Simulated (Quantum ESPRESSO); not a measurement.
# Al (Fm-3m): phonons against volume, part 2 of 7

Which modes of Al drive its thermal expansion?

Measurements to reproduce:
- volume expansion coefficient 69 1e-6/K and heat capacity C_P per formula unit 24.2 J/mol/K near room temperature (given in “High-Throughput Prediction of Finite-Temperature Properties using the Quasi-Harmonic Approximation”, 2016, arXiv:1603.06924)

Quantum ESPRESSO 7.5; DFT PBEsol, scalar-relativistic, plane waves, GBRV ultrasoft pseudopotentials.

So far. Step 2 (A first coarse run): The start is under -2.0 GPa at this level and looks like a metal on this mesh.

### Step 3. Relaxation

Phonons are second derivatives about a minimum, so cell and atoms are relaxed first, inside the symmetry of the start.

relax.in reads:

```
&CONTROL
  calculation   = 'vc-relax'
  prefix        = 'x'
  outdir        = './tmp'
  pseudo_dir    = './pseudo'
  tprnfor       = .true.
  tstress       = .true.
  forc_conv_thr = 2.0d-05
  etot_conv_thr = 1.0d-07
  nstep         = 40
/
&SYSTEM
  ibrav       = 0
  nat         = 1
  ntyp        = 1
  ecutwfc     = 40.0
  ecutrho     = 240.0
  occupations = 'smearing'
  smearing    = 'mv'
  degauss     = 0.02
/
&ELECTRONS
  conv_thr         = 1.0d-11
  mixing_beta      = 0.7
  electron_maxstep = 100
/
&IONS
/
&CELL
  press_conv_thr = 0.1
/
ATOMIC_SPECIES
 Al     26.9815  Al.upf
CELL_PARAMETERS angstrom
     0.000000000    2.024805000    2.024805000
     2.024805000    0.000000000    2.024805000
     2.024805000    2.024805000    0.000000000
ATOMIC_POSITIONS crystal
 Al     0.000000000   0.000000000   0.000000000
K_POINTS automatic
 16 16 16 0 0 0
```

Started as:

```sh
> OMP_NUM_THREADS=1 mpirun -n 8 pw.x -nk 8 -in relax.in > relax.out
```

Output:

```text
[banner, memory and clock lines left out]
Program PWSCF v.7.5

     Message from routine setup:
     using ibrav=0 with symmetry is DISCOURAGED, use correct ibrav instead

     G-vector sticks info

     bravais-lattice index     =            0
     lattice parameter (alat)  =       5.4112  a.u.
     unit-cell volume          =     112.0408 (a.u.)^3
     number of atoms/cell      =            1
     number of atomic types    =            1
     number of electrons       =         3.00
     number of Kohn-Sham states=            6
     kinetic-energy cutoff     =      40.0000  Ry
     charge density cutoff     =     240.0000  Ry
     scf convergence threshold =      1.0E-11
     mixing beta               =       0.7000
     number of iterations used =            8  plain     mixing
     energy convergence thresh.=      1.0E-07
     force convergence thresh. =      2.0E-05
     press convergence thresh. =      1.0E-01
     Exchange-correlation= SLA  PW   PSX  PSC
                           (   1   4  10   8   0   0   0)
     nstep                     =           40

     celldm(1)=   5.411243  celldm(2)=   0.000000  celldm(3)=   0.000000
     celldm(4)=   0.000000  celldm(5)=   0.000000  celldm(6)=   0.000000

     crystal axes: (cart. coord. in units of alat)
               a(1) = (   0.000000   0.707107   0.707107 )
               a(2) = (   0.707107   0.000000   0.707107 )
               a(3) = (   0.707107   0.707107   0.000000 )

     reciprocal axes: (cart. coord. in units 2 pi/alat)
               b(1) = ( -0.707107  0.707107  0.707107 )
               b(2) = (  0.707107 -0.707107  0.707107 )
               b(3) = (  0.707107  0.707107 -0.707107 )

     PseudoPot. # 1 for Al read from file:
     ./pseudo/Al.upf
     Pseudo is Ultrasoft + core correction, Zval =  3.0
     Using radial grid of  893 points,  3 beta functions with:
                l(1) =   0
                l(2) =   1
                l(3) =   2
     Q(r) pseudized with  8 coefficients,  rinner =    0.900   0.900   0.900
                                                       0.900   0.900

     atomic species   valence    mass     pseudopotential
     Al                3.00    26.98150     Al( 1.00)

     48 Sym. Ops., with inversion, found

   Cartesian axes

     site n.     atom                  positions (alat units)
         1        Al     tau(   1) = (   0.0000000   0.0000000   0.0000000  )

     number of k points=   145  Marzari-Vanderbilt smearing, width (Ry)=  0.0200

     Number of k-points >= 100: set verbosity='high' to print them.

     Dense  grid:     7119 G-vectors     FFT dimensions: (  27,  27,  27)

     Smooth grid:     3839 G-vectors     FFT dimensions: (  24,  24,  24)

     Initial potential from superposition of free atoms

     starting charge       2.9976, renormalised to       3.0000
     Starting wfcs are    4 randomized atomic wfcs +    2 random wfcs

     per-process dynamical memory:     9.2 Mb

     Self-consistent Calculation

     iteration #  1     ecut=    40.00 Ry     beta= 0.70
     Davidson diagonalization with overlap
     ethr =  1.00E-02,  avg # of iterations =  5.6

     Threshold (ethr) on eigenvalues was too large:
     Diagonalizing with lowered threshold

     Davidson diagonalization with overlap
     ethr =  2.00E-04,  avg # of iterations =  2.0

     total energy              =      -6.66444283 Ry
     estimated scf accuracy    <       0.00598266 Ry

     iteration #  2     ecut=    40.00 Ry     beta= 0.70
     Davidson diagonalization with overlap
     ethr =  1.99E-04,  avg # of iterations =  1.0

     total energy              =      -6.66447707 Ry
     estimated scf accuracy    <       0.00033349 Ry

     iteration #  3     ecut=    40.00 Ry     beta= 0.70
     Davidson diagonalization with overlap
     ethr =  1.11E-05,  avg # of iterations =  2.3

     total energy              =      -6.66449127 Ry
     estimated scf accuracy    <       0.00000096 Ry

     iteration #  4     ecut=    40.00 Ry     beta= 0.70
     Davidson diagonalization with overlap
     ethr =  3.19E-08,  avg # of iterations =  2.5

     total energy              =      -6.66449174 Ry
     estimated scf accuracy    <          7.3E-09 Ry

     iteration #  5     ecut=    40.00 Ry     beta= 0.70
     Davidson diagonalization with overlap
     ethr =  2.43E-10,  avg # of iterations =  2.0

     total energy              =      -6.66449174 Ry
     estimated scf accuracy    <          5.3E-10 Ry

     iteration #  6     ecut=    40.00 Ry     beta= 0.70
     Davidson diagonalization with overlap
     ethr =  1.77E-11,  avg # of iterations =  1.1

     End of self-consistent calculation

     Number of k-points >= 100: set verbosity='high' to print the bands.

     the Fermi energy is     7.8158 ev

!    total energy              =      -6.66449174 Ry
     estimated scf accuracy    <          4.7E-12 Ry
     smearing contrib. (-TS)   =       0.00000274 Ry
     internal energy E=F+TS    =      -6.66449448 Ry

     The total energy is F=E-TS. E is the sum of the following terms:
     one-electron contribution =       2.96787396 Ry
     hartree contribution      =       0.00819916 Ry
     xc contribution           =      -4.24848274 Ry
     ewald contribution        =      -5.39208485 Ry

     convergence has been achieved in   6 iterations

     Forces acting on atoms (cartesian axes, Ry/au):

     atom    1 type  1   force =     0.00000000    0.00000000    0.00000000

     Total force =     0.000000     Total SCF correction =     0.000000

     Computing stress (Cartesian axis) and pressure

          total   stress  (Ry/bohr**3)                   (kbar)     P=      -20.87
  -0.00014187  -0.00000000  -0.00000000          -20.87       -0.00       -0.00
  -0.00000000  -0.00014187  -0.00000000           -0.00      -20.87       -0.00
  -0.00000000  -0.00000000  -0.00014187           -0.00       -0.00      -20.87

     BFGS Geometry Optimization
     Energy error            =      1.7E-04 Ry
     Gradient error          =      0.0E+00 Ry/Bohr
     Cell gradient error     =      2.1E+01 kbar

     number of scf cycles    =   1
     number of bfgs steps    =   0

     enthalpy           new  =      -6.6644917382 Ry

     new trust radius        =       0.0075083262 bohr
     new conv_thr            =            1.0E-11 Ry

     new unit-cell volume =    110.85290 a.u.^3 (    16.42670 Ang^3 )
     density =      2.72750 g/cm^3

CELL_PARAMETERS (angstrom)
  -0.000000000   2.017623615   2.017623615
   2.017623615  -0.000000000   2.017623615
   2.017623615   2.017623615  -0.000000000

ATOMIC_POSITIONS (crystal)
[...]
internal energy E=F+TS    =      -6.66470774 Ry

     The total energy is F=E-TS. E is the sum of the following terms:
     one-electron contribution =       3.03122325 Ry
     hartree contribution      =       0.00840158 Ry
     xc contribution           =      -4.26354382 Ry
     ewald contribution        =      -5.44078874 Ry

     convergence has been achieved in   3 iterations

     Forces acting on atoms (cartesian axes, Ry/au):

     atom    1 type  1   force =     0.00000000    0.00000000    0.00000000

     Total force =     0.000000     Total SCF correction =     0.000000

     Computing stress (Cartesian axis) and pressure

          total   stress  (Ry/bohr**3)                   (kbar)     P=        0.01
   0.00000004   0.00000000   0.00000000            0.01        0.00        0.00
   0.00000000   0.00000004   0.00000000            0.00        0.01        0.00
   0.00000000   0.00000000   0.00000004            0.00        0.00        0.01

     Energy error            =      1.9E-08 Ry
     Gradient error          =      0.0E+00 Ry/Bohr
     Cell gradient error     =      6.0E-03 kbar

     bfgs converged in   4 scf cycles and   3 bfgs steps
     (criteria: energy <  1.0E-07 Ry, force <  2.0E-05 Ry/Bohr, cell <  1.0E-01 kbar)

     End of BFGS Geometry Optimization

     Final enthalpy           =      -6.6647085835 Ry

     File ./tmp/x.bfgs deleted, as requested
Begin final coordinates
     new unit-cell volume =    109.05881 a.u.^3 (    16.16085 Ang^3 )
     density =      2.77237 g/cm^3

CELL_PARAMETERS (angstrom)
   0.000000000   2.006679707   2.006679707
   2.006679707  -0.000000000   2.006679707
   2.006679707   2.006679707   0.000000000

ATOMIC_POSITIONS (crystal)
Al               0.0000000000        0.0000000000        0.0000000000
End final coordinates

     Writing config-only to output data dir ./tmp/x.save/ :
     XML data file

     Final scf calculation at the relaxed structure.
     The G-vectors are recalculated for the final unit cell
     Results may differ from those at the preceding step.

     G-vector sticks info

     bravais-lattice index     =            0
     lattice parameter (alat)  =       5.4112  a.u.
     unit-cell volume          =     109.0588 (a.u.)^3
     number of atoms/cell      =            1
     number of atomic types    =            1
     number of electrons       =         3.00
     number of Kohn-Sham states=            6
     kinetic-energy cutoff     =      40.0000  Ry
     charge density cutoff     =     240.0000  Ry
     scf convergence threshold =      1.0E-13
     mixing beta               =       0.7000
     number of iterations used =            8  plain     mixing
     press convergence thresh. =      1.0E-01
     Exchange-correlation= SLA  PW   PSX  PSC
                           (   1   4  10   8   0   0   0)

     celldm(1)=   5.411243  celldm(2)=   0.000000  celldm(3)=   0.000000
     celldm(4)=   0.000000  celldm(5)=   0.000000  celldm(6)=   0.000000

     crystal axes: (cart. coord. in units of alat)
               a(1) = (   0.000000   0.700777   0.700777 )
               a(2) = (   0.700777  -0.000000   0.700777 )
               a(3) = (   0.700777   0.700777   0.000000 )

     reciprocal axes: (cart. coord. in units 2 pi/alat)
               b(1) = ( -0.713494  0.713494  0.713494 )
               b(2) = (  0.713494 -0.713494  0.713494 )
               b(3) = (  0.713494  0.713494 -0.713494 )

     PseudoPot. # 1 for Al read from file:
     ./pseudo/Al.upf
     Pseudo is Ultrasoft + core correction, Zval =  3.0
     Using radial grid of  893 points,  3 beta functions with:
                l(1) =   0
                l(2) =   1
                l(3) =   2
     Q(r) pseudized with  8 coefficients,  rinner =    0.900   0.900   0.900
                                                       0.900   0.900

     atomic species   valence    mass     pseudopotential
     Al                3.00    26.98150     Al( 1.00)

     48 Sym. Ops., with inversion, found

   Cartesian axes

     site n.     atom                  positions (alat units)
         1        Al     tau(   1) = (   0.0000000   0.0000000   0.0000000  )

     number of k points=   145  Marzari-Vanderbilt smearing, width (Ry)=  0.0200

     Number of k-points >= 100: set verbosity='high' to print them.

     Dense  grid:     6855 G-vectors     FFT dimensions: (  27,  27,  27)

     Smooth grid:     3719 G-vectors     FFT dimensions: (  24,  24,  24)

     Initial potential from superposition of free atoms

     starting charge       2.9976, renormalised to       3.0000
     Starting wfcs are    4 randomized atomic wfcs +    2 random wfcs

     per-process dynamical memory:     9.3 Mb

     Self-consistent Calculation

     iteration #  1     ecut=    40.00 Ry     beta= 0.70
     Davidson diagonalization with overlap
     c_bands:  2 eigenvalues not converged
     c_bands:  1 eigenvalues not converged
     c_bands:  1 eigenvalues not converged
     c_bands:  1 eigenvalues not converged
     c_bands:  1 eigenvalues not converged
     c_bands:  1 eigenvalues not converged
     ethr =  1.00E-06,  avg # of iterations = 14.1

     total energy              =      -6.66467366 Ry
     estimated scf accuracy    <       0.00596315 Ry

     iteration #  2     ecut=    40.00 Ry     beta= 0.70
     Davidson diagonalization with overlap
     ethr =  1.99E-04,  avg # of iterations =  1.0

     total energy              =      -6.66469390 Ry
     estimated scf accuracy    <       0.00034111 Ry

     iteration #  3     ecut=    40.00 Ry     beta= 0.70
     Davidson diagonalization with overlap
     ethr =  1.14E-05,  avg # of iterations =  1.2

     total energy              =      -6.66470792 Ry
     estimated scf accuracy    <       0.00000097 Ry

     iteration #  4     ecut=    40.00 Ry     beta= 0.70
     Davidson diagonalization with overlap
     ethr =  3.24E-08,  avg # of iterations =  2.1

     total energy              =      -6.66470844 Ry
     estimated scf accuracy    <       0.00000001 Ry

     iteration #  5     ecut=    40.00 Ry     beta= 0.70
     Davidson diagonalization with overlap
     ethr =  3.46E-10,  avg # of iterations =  1.9

     total energy              =      -6.66470844 Ry
     estimated scf accuracy    <          5.7E-10 Ry

     iteration #  6     ecut=    40.00 Ry     beta= 0.70
     Davidson diagonalization with overlap
     ethr =  1.89E-11,  avg # of iterations =  1.2

     total energy              =      -6.66470844 Ry
     estimated scf accuracy    <          1.2E-11 Ry

     iteration #  7     ecut=    40.00 Ry     beta= 0.70
     Davidson diagonalization with overlap
     ethr =  3.98E-13,  avg # of iterations =  1.6

     End of self-consistent calculation

     Number of k-points >= 100: set verbosity='high' to print the bands.

     the Fermi energy is     8.0977 ev

!    total energy              =      -6.66470844 Ry
     estimated scf accuracy    <          3.9E-14 Ry
     smearing contrib. (-TS)   =      -0.00000085 Ry
     internal energy E=F+TS    =      -6.66470759 Ry

     The total energy is F=E-TS. E is the sum of the following terms:
     one-electron contribution =       3.03122297 Ry
     hartree contribution      =       0.00840156 Ry
     xc contribution           =      -4.26354338 Ry
     ewald contribution        =      -5.44078874 Ry

     convergence has been achieved in   7 iterations

     Forces acting on atoms (cartesian axes, Ry/au):

     atom    1 type  1   force =     0.00000000    0.00000000    0.00000000

     Total force =     0.000000     Total SCF correction =     0.000000

     Computing stress (Cartesian axis) and pressure

          total   stress  (Ry/bohr**3)                   (kbar)     P=        0.01
   0.00000008  -0.00000000  -0.00000000            0.01       -0.00       -0.00
  -0.00000000   0.00000008  -0.00000000           -0.00        0.01       -0.00
  -0.00000000   0.00000000   0.00000008           -0.00        0.00        0.01

     XML data file, charge density, pseudopotentials, collected wavefunctions
```

Wall time 7 s (8 MPI ranks of Arm Neoverse N1, shared host); 56 s of CPU time.

Relaxation path:

```csv
step,energy less that of the first step (eV),largest force (eV/Å),volume (Å³)
1,0.0000,0.0000,16.60
2,-0.0019,0.0000,16.43
3,-0.0029,0.0000,16.17
4,-0.0030,0.0000,16.16
5,-0.0029,0.0000,16.16
```

```csv
"conventional cell, symmetrised",before,after,change
a (Å),4.050,4.013,-0.9 %
b (Å),4.050,4.013,-0.9 %
c (Å),4.050,4.013,-0.9 %
volume (Å³/atom),16.60,16.16,-2.7 %
```

Final coordinates:

```
Al
1.0
     0.00000    2.00668    2.00668
     2.00668    0.00000    2.00668
     2.00668    2.00668    0.00000
Al
1
Cartesian
  0.0000 0.0000 0.0000
```

This step gave:

| Quantity | Value |
| --- | --- |
| volume per atom | 16.16 Å³ |
| pressure | 0.001 GPa |

After the last step pw.x solved the final cell once more on a basis chosen for it, which moves the energy without moving the atoms.

(Part 2 of 7 ends here.)

[Logs are printed without paths, hosts, clocks, repeated set-up lines and the standing remarks that a program may print on its own settings, such as how far it seeks lower states.]

[Hosts, paths, dates, database ids (printed as entryN), source tags and the programs' standing remarks are cut or masked in the printed files.]

[A step with changed settings may run another functional than the one named; its input shows which.]

[Of the runs on displaced cells, only some may be shown.]
